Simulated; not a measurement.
# C_Si (−2) in a 54-atom cell of SiC (F-43m), part 2 of 2

How does the lattice of SiC (F-43m) respond to C_Si at charge −2, and which states lie at the filling edge? The model is a cell of 54 host atoms with 1 Si taken out and 1 C put in.

Plane-wave PAW DFT, r2SCAN; relaxation and single points of a defect supercell at fixed charge in a uniform background.

So far. Step 2 (Relaxation, r2SCAN): Among the atoms that came to bonding distance: C18–C35 1.70 Å (from 1.89); C30–C35 1.70 Å (from 1.89); C34–C35 1.70 Å (from 1.89).

## Step 3: Single point on the relaxed structure

Level of this step: plane-wave PAW DFT, r2SCAN; single point of a charged defect supercell on the structure relaxed with r2SCAN; PAW set soft_1.

This run also reports how far each state near the gap is spread, and the spin density at the nuclei.

Input file qm2_M2.point/input.yaml:

```yaml
crystal:
  checkpoint: "../qm2_M2.relax.run"
  host: checkpoint
total_charge: -2
basis:
  ecutwfc: 500
  xc_grid: 2
hamiltonian:
  xc: r2scan
  pseudopotentials: { kind: paw, paw: { folder: soft_1 } }
kpoints:
  mp_grid: { grid: [2, 2, 2], shift: [0.5, 0.5, 0.5] }
magnetization:
  spin_polarized: true
  initial_magnetization: 2
  spin_locking: { lock_magnetization: hard }
scf:
  occupations: { method: fixed }
  max_iter: 80
output:
  forces: true
  eigenvalues: true
  charged_corrections:
    epsilon: 7.06
    static_epsilon: 10.43
    defect_position: [0.333333, 0.666667, 0.666667]
  eigenstates: { localisation: true }
  populations: true
  efg: {}
  band_densities: [{ bands: [v1, v1] }, { bands: [c1, c1] }]
  write_density: true
  write_potential: true
  volumetric_format: npy
checkpoint:
  read: "../qm2_M2.relax.run"
  write: "../qm2_M2.point.run"
  compress: false
  write_wavefunctions: false
  write_every: 100000
```

Run with:

```
$ dft run input.yaml --threads 4 --pin off --max-ram 7536MiB --backend cpu --events-out ev --progress --plain --runs-dir out
```

Numbers of over 12 decimals in the logs are rounded to 6 here.

Log:

```text
[...]
Warning: at least one further symmetry operation maps every atom of the structure, as the run holds it, onto an atom to within 3.57e-5 (fractional), and is not used: no operation is sought that the atoms, as the run holds them, miss by more than 2.00e-5, [...]
[...]
crystal.checkpoint: the structure is that of <dir>, a `relax` run, at its step 8: its result, under r2scan at a charge of -2 e; 54 atoms read, 0 with a starting moment; crystal.structure_sha256 for this input is
[...]
Crystal: 54 atoms, lattice volume = 558.142 Å³
Basis set: ecut = 500 eV, 14163 PW (Γ), exchange–correlation on 144×144×144 points (8 copies of the dense FFT grid, shifted against one another)
Bands: 164, of which v1, the nominal top of the filled ones, is band 109 counted from 1 (108 counted from 0)
Symmetry: 1 space group operations
[...]
k-points: 4 of 8 (time reversal used)
[...]
Stability of the state it starts from, as read at its close in the collinear treatment: not read, because the mixer in use, unlike msr1, does not test its closes by its own steps (another_mixer); its run was given moments
Starting moments: Σ|m| = 2 μB on 54 of 54 sites; this step starts from the density that it was given
[...]
SCF iter   1: F=—  HF=-23650.497242 eV  |F-HF|=—  |Δ(HF+E_count)|=         —  Δρ=7.91e-7 (↑7.43e-7 ↓7.91e-7)  dr2=1.27e-8  dr2_τ=3.14e-11  dr2_m=2.22e-11  M=2.000 μB ∫|m|=2.032 μB  β_m=1.20  ethr=1.84e-11  ⟨swp⟩=3.1  Hψ=3072  notcnv=0
[...]
SCF iter   2: F=-23650.497242 eV  HF=-23650.497242 eV  |F-HF|=8.84e-10  |Δ(HF+E_count)|=   1.12e-9  Δρ=5.96e-7 (↑5.82e-7 ↓5.96e-7)  dr2=7.17e-9  dr2_τ=1.69e-11  dr2_m=2.73e-12  M=2.000 μB ∫|m|=2.032 μB  ethr=5.84e-12  ⟨swp⟩=6.5  Hψ=5738  notcnv=0
SCF 1 converged in 2 iterations: F = -23650.497242 eV  dr2 = 7.17e-9
[...]
this state was not tested for a lower state beside it, because the mixer in use, unlike msr1, does not test its closes by its own steps (another_mixer; see scf.mixing.algorithm and scf.lower_state_search)
SCF converged after 2 iterations
Magnetization: 2.0000 μB (110.0000 up, 108.0000 down)
Absolute magnetization: 2.0359 μB (∫|ρ↑−ρ↓|, with the PAW one-centre terms)
[...]
Per-site moments (μB) at R_I (Å): [(0.00800167, 0.777535), (0.00573143, 0.777723), (0.00847022, 0.777723), [... 51 left out ...]
Free energy (F): -23650.497242 eV
[...]
Internal energy: -23650.497242 eV  (E = F + TS)
E sigma→0 (E₀):  -23650.497242 eV
Fermi energy:    11.962298 (↑ 12.432077, ↓ 9.160022) eV
[...]
--- Forces (eV/Å), atoms counted from 1 ---
  atom   1  Si    -0.00007484    -0.00017130    -0.00036544
  atom   2  C     -0.00021072    -0.00001198     0.00012582
  [... 15 atoms left out ...]
  atom  18  C     -0.00011145    -0.00006204    -0.00058905
  [... 6 atoms left out ...]
  atom  25  Si     0.00052229    -0.00022128     0.00019832
  [... 3 atoms left out ...]
  atom  29  Si     0.00008376    -0.00045801    -0.00026796
  atom  30  C     -0.00020060    -0.00005996     0.00109935
  [... 2 atoms left out ...]
  atom  33  Si     0.00003348     0.00004822    -0.00040306
  atom  34  C     -0.00085468     0.00051068     0.00044070
  atom  35  C      0.00214202    -0.00057187    -0.00151314
  atom  36  C     -0.00123756     0.00012695     0.00008155
  [... 10 atoms left out ...]
  atom  47  Si    -0.00026584     0.00068672     0.00020896
  [... 3 atoms left out ...]
  atom  51  Si    -0.00004535    -0.00025006     0.00022989
  [... 3 atoms left out ...]
  max |Σ_I F_I| component: 2.18e-3 eV/Å
--- PAW observables at the nuclei: V_zz in 10²¹ V/m², potentials from the cell's mean, atoms counted from 1 ---
  [... 34 lines on atoms farther from the defect left out ...]
  atom  18  C  V_zz =    +2.249149   η = 0.0246   by run symmetry: allowed
            electrostatic potential = -417.450716 V   contact ρ = 865.763970 e/Å³   contact ρ_s (e/Å³): all electrons +0.331368, valence +0.313412
  [... 12 lines on atoms farther from the defect left out ...]
  atom  25  Si V_zz =    +0.705495   η = 0.6670   by run symmetry: allowed
[...]
atom  29  Si V_zz =    +0.654696   η = 0.8415   by run symmetry: allowed
[...]
atom  30  C  V_zz =    +2.249101   η = 0.0246   by run symmetry: allowed
[...]
atom  33  Si V_zz =    +0.654752   η = 0.8433   by run symmetry: allowed
[...]
atom  34  C  V_zz =    +2.248543   η = 0.0245   by run symmetry: allowed
[...]
atom  35  C  V_zz =    +0.102454   η = 0.0125   by run symmetry: allowed
[...]
atom  36  C  V_zz =    +2.346441   η = 0.0001   by run symmetry: allowed
[...]
atom  47  Si V_zz =    +0.715304   η = 0.6618   by run symmetry: allowed
[...]
atom  51  Si V_zz =    +0.705956   η = 0.6685   by run symmetry: allowed
[...]
--- Charged-cell corrections in eV (Makov–Payne, q = -2.000 e, ε = 7.060 of the electrons, 10.430 with the ions) ---
[...]
E_corr1          = +1.430985  (monopole, q²α_M/2εL)
  F Makov-Payne    = n/a  (the rows are of the electrons' constant alone; dft place-levels tells what screens the charge)
[...]
--- Band table (eV; the first three rows and the last of 8) ---
[...]
[... further k-points left out ...]
--- Löwdin populations: 54 sites ---
  site symbol       q [e]    m [muB]
     0     Si      2.9852     0.0425
     1      C      4.9934     0.0153
  [... 15 atoms left out ...]
    17      C      4.7179     0.0182
  [... 6 atoms left out ...]
    24     Si      3.0165     0.0496
  [... 3 atoms left out ...]
    28     Si      3.0179     0.0524
    29      C      4.7179     0.0182
  [... 2 atoms left out ...]
    32     Si      3.0179     0.0524
    33      C      4.7178     0.0182
    34      C      3.9269     0.0678
    35      C      4.7211     0.0187
  [... 10 atoms left out ...]
    46     Si      3.0181     0.0498
  [... 3 atoms left out ...]
    50     Si      3.0165     0.0496
  [... 3 atoms left out ...]
  spilling = 0.011092 (of n_electrons = 218.000000)
--- Band densities, each state counted as filled ---
  window                                       electrons  max residual (eV)  cut levels
  bands: [v1, v1]                    1.000000 + 1.000000             2.5e-5           0
  bands: [c1, c1]                    1.000000 + 1.000000             1.5e-5           0
```

Elapsed: 62 s, on 4 threads of Intel Xeon Platinum 8259CL at 2.50GHz (Skylake/Cascade Lake), shared host; peak memory 2.8 GiB.

From eigenstates.tsv, first k-point; energies on the run's zero. The participation number counts the atoms that a state is spread over, of 54; bands count from 0.

```csv
spin,band,energy (eV),occupation,participation,largest share on,share
down,102,8.407,1.00,37.1,C18,0.04
down,103,8.516,1.00,39.9,C18,0.04
down,104,8.616,1.00,40.6,C36,0.05
down,105,8.617,1.00,40.6,C36,0.05
down,106,9.160,1.00,40.3,C36,0.04
down,107,9.160,1.00,40.3,C36,0.04
down,108,12.064,0.00,49.0,C35,0.03
down,109,12.127,0.00,49.8,Si13,0.03
down,110,12.133,0.00,49.9,Si51,0.03
down,111,12.373,0.00,36.4,C35,0.08
down,112,12.883,0.00,50.7,Si13,0.03
up,104,8.592,1.00,40.6,C36,0.05
up,105,8.593,1.00,40.6,C36,0.05
up,106,9.135,1.00,40.4,C36,0.04
up,107,9.135,1.00,40.4,C36,0.04
up,108,11.847,1.00,49.7,Si9,0.03
up,109,11.911,1.00,49.8,Si13,0.03
up,110,11.978,0.00,49.9,Si5,0.03
up,111,12.193,0.00,35.7,C35,0.08
up,112,12.702,0.00,50.3,Si13,0.03
up,113,12.757,0.00,51.2,Si5,0.03
up,114,12.936,0.00,37.5,Si17,0.05
```

Under r2SCAN at the first k-point of a 2×2×2 shifted mesh, the highest filled state is spin up, spread over 50 of 54 atoms, and the lowest empty one, 0.07 eV above it, is spin up, spread over 50 of 54 atoms.

Valence electrons by atom (Löwdin), nearest atoms first, with the excess over far atoms of the same element, which can also hold differences between inequivalent host sites (the log counts sites from 0):

```csv
atom,distance from the centre (Å),electrons,excess
C35,0.01,3.927,-1.060
C30,1.69,4.718,-0.269
C34,1.70,4.718,-0.269
C18,1.70,4.718,-0.269
C36,1.70,4.721,-0.266
Si29,3.04,3.018,0.029
Si47,3.04,3.018,0.029
Si25,3.04,3.016,0.028
```

The largest moments in the atoms' spheres: C35 0.04, C10 0.01, Si29 0.01, Si33 0.01, Si17 0.01, Si23 0.01 μB.

Isotropic hyperfine couplings from the contact spin densities (Fermi contact term with core polarisation, no dipolar part), the largest:

```csv
atom,isotope,distance from the centre (Å),contact spin density (e/Å³),A (MHz)
C35,13C,0.01,0.876,73.0
C36,13C,1.70,0.465,38.7
C10,13C,5.66,0.443,36.9
C18,13C,1.70,0.331,27.6
C30,13C,1.69,0.331,27.6
C34,13C,1.70,0.331,27.6
C38,13C,5.66,0.260,21.7
C22,13C,3.62,0.247,20.5
C48,13C,3.61,0.247,20.5
C14,13C,3.62,0.247,20.5
```

Spin density in the ac plane at fractional y = 0.667, through the centre, with atoms of Si and C within 0.45 Å of it.

Ten even steps from '_' (-0.07 × 1e-2 e/Å³) to '@' (4.16 × 1e-2 e/Å³), each cell a mean:
```
____........::....__..::::........____........::::..
..__..::....::::..____::::::::......____..::::::--::
..____..............__..::::::......____....::::::::
..______________....______..::::..________....::::::
..____________..____....____..::..__________..::::::
..__________..----..__....____....______....__..::::
____________..**%%++..__....____________....______..
____......__..==%%@@++..__......______..::::....____
____::::::....::++##%%--__....::..____..::::::......
____..--::::....::--==::..__..::::..__..::::::::::..
..____..::::::..__________......::..____....::::....
..______..::::::..__________..::::..______....::::..
..________..::--::..________..::::..________....::..
..__________..::::..__....____..::..__________......
________________..________________________________..
______________________________________..........____
______..........____..............____..::::........
______............____............____..::::::......
..____..............____..........______..::::......
..______....::::::....____........______............
..________....::::......______....______............
..__________..::::....__________....__________......
________________..__________________________________
____..........________....__________________......__
```
Columns run along a (9.2 Å), rows up along c (9.2 Å). Atoms in or near the plane, at fractional coordinates: Si at (0.00, 0.00), Si at (0.00, 0.33), Si at (0.00, 0.67), Si at (0.33, 0.00), Si at (0.33, 0.34), C at (0.33, 0.67), Si at (0.67, 0.00), Si at (0.66, 0.34), Si at (0.66, 0.67).

Valence density in the ac plane at fractional y = 0.667, through the centre, with atoms of Si and C within 0.45 Å of it. It is the smooth field of the valence electrons, not physical close to the nuclei.

Values in e/Å³, 13 rows by 16 columns, each cell a mean:
```
0.3 0.3 0.2 0.2 0.3 0.3 0.3 0.3 0.2 0.2 0.3 0.3 0.3 0.2 0.2 0.3
0.5 0.6 0.3 0.1 0.2 0.4 0.6 0.4 0.1 0.1 0.3 0.6 0.5 0.2 0.1 0.2
0.4 0.9 0.8 0.4 0.3 0.5 0.9 0.8 0.4 0.2 0.3 0.7 0.9 0.6 0.3 0.2
0.4 0.7 0.8 0.8 1.1 1.2 1.0 0.8 0.7 0.4 0.3 0.5 0.7 0.7 0.6 0.3
0.2 0.3 0.3 0.3 0.8 1.4 1.1 0.4 0.3 0.3 0.2 0.2 0.3 0.3 0.3 0.3
0.5 0.5 0.3 0.1 0.2 0.6 0.9 0.4 0.1 0.1 0.3 0.5 0.4 0.2 0.1 0.2
0.5 0.8 0.6 0.3 0.2 0.4 0.9 0.8 0.4 0.2 0.3 0.7 0.8 0.5 0.2 0.2
0.5 0.8 0.8 0.6 0.3 0.4 0.8 0.9 0.7 0.4 0.3 0.6 0.9 0.8 0.5 0.3
0.2 0.4 0.4 0.4 0.3 0.2 0.3 0.4 0.3 0.3 0.2 0.3 0.4 0.4 0.4 0.2
0.4 0.4 0.2 0.1 0.2 0.4 0.4 0.3 0.1 0.2 0.3 0.4 0.3 0.2 0.1 0.3
0.5 0.7 0.4 0.2 0.2 0.4 0.7 0.5 0.2 0.1 0.3 0.6 0.7 0.3 0.1 0.2
0.5 0.9 0.8 0.5 0.3 0.4 0.8 0.9 0.6 0.4 0.3 0.7 0.9 0.7 0.4 0.3
0.3 0.6 0.6 0.6 0.3 0.2 0.5 0.6 0.6 0.5 0.2 0.4 0.6 0.6 0.5 0.3
```
Columns run along a (9.2 Å), rows up along c (9.2 Å). Atoms in or near the plane, at fractional coordinates: Si at (0.00, 0.00), Si at (0.00, 0.33), Si at (0.00, 0.67), Si at (0.33, 0.00), Si at (0.33, 0.34), C at (0.33, 0.67), Si at (0.67, 0.00), Si at (0.66, 0.34), Si at (0.66, 0.67).

Electrostatic potential energy in the ac plane at fractional y = 0.667, through the centre, with atoms of Si and C within 0.45 Å of it. With pseudopotentials it is smooth inside the atoms' cores, unlike the true potential.

Values in eV, 13 rows by 16 columns, each cell a mean:
```
-17 -19   6   9  -7 -16 -22   2  10   2 -16 -21  -8   9   8 -13
  2   0   8  11  10   4   0   6  10  10   7   0   4  10  11   9
  7   0  -3   9   9   8  -3   0   8   3   4   5  -2   6   6   2
-15  -1  -3   4 -14 -16  -2  -2   4 -17 -19 -10   2   5  -4 -22
-11 -17   7  10  -6 -25 -16   9  10  -7 -14 -19  -4  10   4 -18
 -8  -7   7  11  11   4   1   9  11  10  -1 -10   0  10  11   6
  8   1   6   9   7   8  -4  -2   9   7   8   6   2   9   9   8
 -8   0   1   1 -18 -14  -1   0   4 -13 -17  -4  -1   3  -4 -18
-11 -11   8   5 -18  -8 -18   5   8 -12 -11 -18  -2   9  -2 -18
-17 -13   7  11   3 -12 -16   3  10   7  -9 -17  -3  10  10  -4
  7   4   9  11  10   9   5   7  10  10  10   6   5  10  11  10
  1  -2   1   5  -6  -1   2  -3   6  -4  -6   2  -4   4   2  -7
-14  -5   7   2 -21 -13 -11   6   6 -15 -14 -16   2   7  -4 -21
```
Columns run along a (9.2 Å; values clipped at the 3rd and 97th percentile), rows up along c (9.2 Å). Atoms in or near the plane, at fractional coordinates: Si at (0.00, 0.00), Si at (0.00, 0.33), Si at (0.00, 0.67), Si at (0.33, 0.00), Si at (0.33, 0.34), C at (0.33, 0.67), Si at (0.67, 0.00), Si at (0.66, 0.34), Si at (0.66, 0.67).

From the caveats of place-levels on the r2SCAN run of this state at a 2×2×2 shifted mesh, each cut to its opening words:

- charge −2 (2 μB): it parts from the run at its places by a charge that spreads by about 3 Å along one vector (1.3 Å or more is wide), by its potential at epsilon 7.06, taken for [...]
- charge −2 (2 μB): its alignment with the host at atomic sites is doubtful: the mean over the far sites moves by -0.2194 eV from their farther parts to their nearer, more than [...]
- charge −2 (2 μB): its moments are held at its close (magnetization.spin_locking), by a field of 0.470 eV a Bohr magneton, and its energy and levels are of the state that this [...]
- charge −2 (2 μB): filled levels lie above empty ones at the fixed electron count
- charge −2 (2 μB): flagged: stability check not made

## Step 4: Outcome

| Item | Value |
| --- | --- |
| charge | −2 |
| total moment | 2.00 μB, locked in the input |
| energy over the lowest state of this charge, uncorrected | 0.78 eV |
| energy gained in the first finished relaxation of this state as set up | 2.48 eV, from the randomly displaced start |
| largest displacement from the ideal sites | 0.19 Å |
| neighbours of C35 | C 1.70, C 1.70, C 1.70, C 1.71, Si 3.04, Si 3.04, Si 3.04, Si 3.04, Si 3.04, Si 3.04, Si 3.04, Si 3.04, Si 3.04, Si 3.05 Å |
| move of C35 off its site | 0.01 Å |
| highest filled state at the first k-point | spin up, spread over 50 of 54 atoms |
| lowest empty state at the first k-point | 0.07 eV above it, spin up, spread over 50 of 54 atoms |

In words: At charge −2 the cell relaxes by 2.48 eV from its start (a figure that depends in part on that start) in its first finished relaxation; after the last one (r2SCAN) atoms stand up to 0.19 Å from the ideal sites; at the first k-point the highest filled state is spread over 50 of 54 atoms and the lowest empty one lies 0.07 eV above it. place-levels (r2SCAN) holds charge −2 at 0 μB (lowest) and 2 μB (0.78 eV over the lowest), and puts (−1/−2) at 1.74 eV (with band filling) (no change of the lowest state) above the valence top, with a gap of 1.71 eV. Another run of this charge, with another spin or start, lies 0.78 eV lower under r2SCAN at a 2×2×2 shifted mesh, so this is not the ground state. The energy fell by 2.480 eV from the randomly displaced start; against the sites as typed, C34 ends farthest off, by 0.19 Å, once the mean shift is taken out. Under r2SCAN the spin or a carrier reads as spread out; as far as it is, those hyperfine couplings shrink as the cell grows and aren't those of a centre alone. Keep in mind: r2SCAN makes the gap too small and tends to spread out bound carriers.

[Logs are printed without paths, hosts, clocks, repeated set-up lines and the standing remarks that a program may print on its own settings, such as how far it seeks lower states.]

[Hosts, paths, dates, database ids (printed as entryN), source tags and the programs' standing remarks are cut or masked in the printed files.]

[A defect's name tells the site on which it was built; relaxed atoms can leave that site.]

[For some hosts the program warned that the k-mesh of the response run may be too coarse for force constants and the static dielectric constant; such warnings are not shown here.]
